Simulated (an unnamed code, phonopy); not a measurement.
## AgBr: pressure against volume, fitted and tested on a withheld row

The database entry behind the starting cell differs from later determinations by our own check (about 0.6 % short of the room-temperature cell), so it need not match the best structure at ambient conditions.

System: AgBr, 1 Ag and 1 Br in the cell, space group Fm-3m. From the study “AgBr (Fm-3m): phonons against volume”.

Method: DFT LDA, scalar-relativistic, plane waves, PAW (unnamed code). Settings shared by all rows: cutoff 420 eV.

Computed values, one withheld:

```
volume (Å³/atom)  pressure (GPa)
          21.109               ?
          21.436           0.996
          21.762           0.000
          22.088          -0.906
          22.415          -1.731
           22.85          -2.715
```

**Question.** Choose a law, fit it, and give the withheld pressure (volume = 21.109 Å³/atom).

**Law.** The bulk modulus is B = −dP/d ln V, and it changes with volume, so the pressure is fitted as a parabola in u = ln(V/22.088). In symbols, P = c0 + c1 u + c2 u², with pressure in GPa.

**Fit.** Least squares on 5 rows gives c0 = -0.90534, c1 = -58.6836 and c2 = 157.963.

| volume (Å³/atom) | u | computed | fit | computed − fit |
| --- | --- | --- | --- | --- |
| 21.436 | -0.029963 | 0.996 | 0.9948 | 0.0012 |
| 21.762 | -0.014869 | 0.000 | 0.0022 | -0.0022 |
| 22.088 | 0 | -0.906 | -0.9053 | -0.0007 |
| 22.415 | 0.014696 | -1.731 | -1.7336 | 0.0026 |
| 22.85 | 0.033917 | -2.715 | -2.7140 | -0.0010 |

At V = 22.088, where u = 0, the slope gives B = −dP/d ln V = 58.7 GPa. The fit crosses zero pressure at u = -0.0148, V = 21.76 Å³/atom.

**Prediction.** At volume = 21.109 Å³/atom, u = -0.045335, so the law predicts 2.0797 GPa. The computed value is 2.090 GPa, 0.0103 above the prediction (0.5 % of it). The row lies beyond the fitted rows, so this is an extrapolation. The miss is 6 times the rms residual of the fit, 0.0017.

Measured cost of this study's runs, whether or not they are used above (unnamed code, LDA, AgBr, 2 atoms, cutoff 420 eV), all on 4 threads of Intel Xeon Platinum 8488C (Sapphire Rapids), shared host:

| run | k-mesh | q-mesh | runs | wall time |
| --- | --- | --- | --- | --- |
| SCF | 6×6×6 | – | 1 | 0.32 s |
| cell relaxation | 10×10×10 | – | 1 | 2.3 s |
| cell relaxation | 12×12×12 | – | 1 | 2.4 s |
| DFPT phonons | 12×12×12 | 4×4×4 | 6 | 3 to 3.2 min each |
| SCF | 12×12×12 | – | 5 | 0.62 to 0.64 s each |

[Logs are printed without paths, hosts, clocks, repeated set-up lines and the standing remarks that a program may print on its own settings, such as how far it seeks lower states.]

[Hosts, paths, dates, database ids (printed as entryN), source tags and the programs' standing remarks are cut or masked in the printed files.]

[A step with changed settings may run another functional than the one named; its input shows which.]
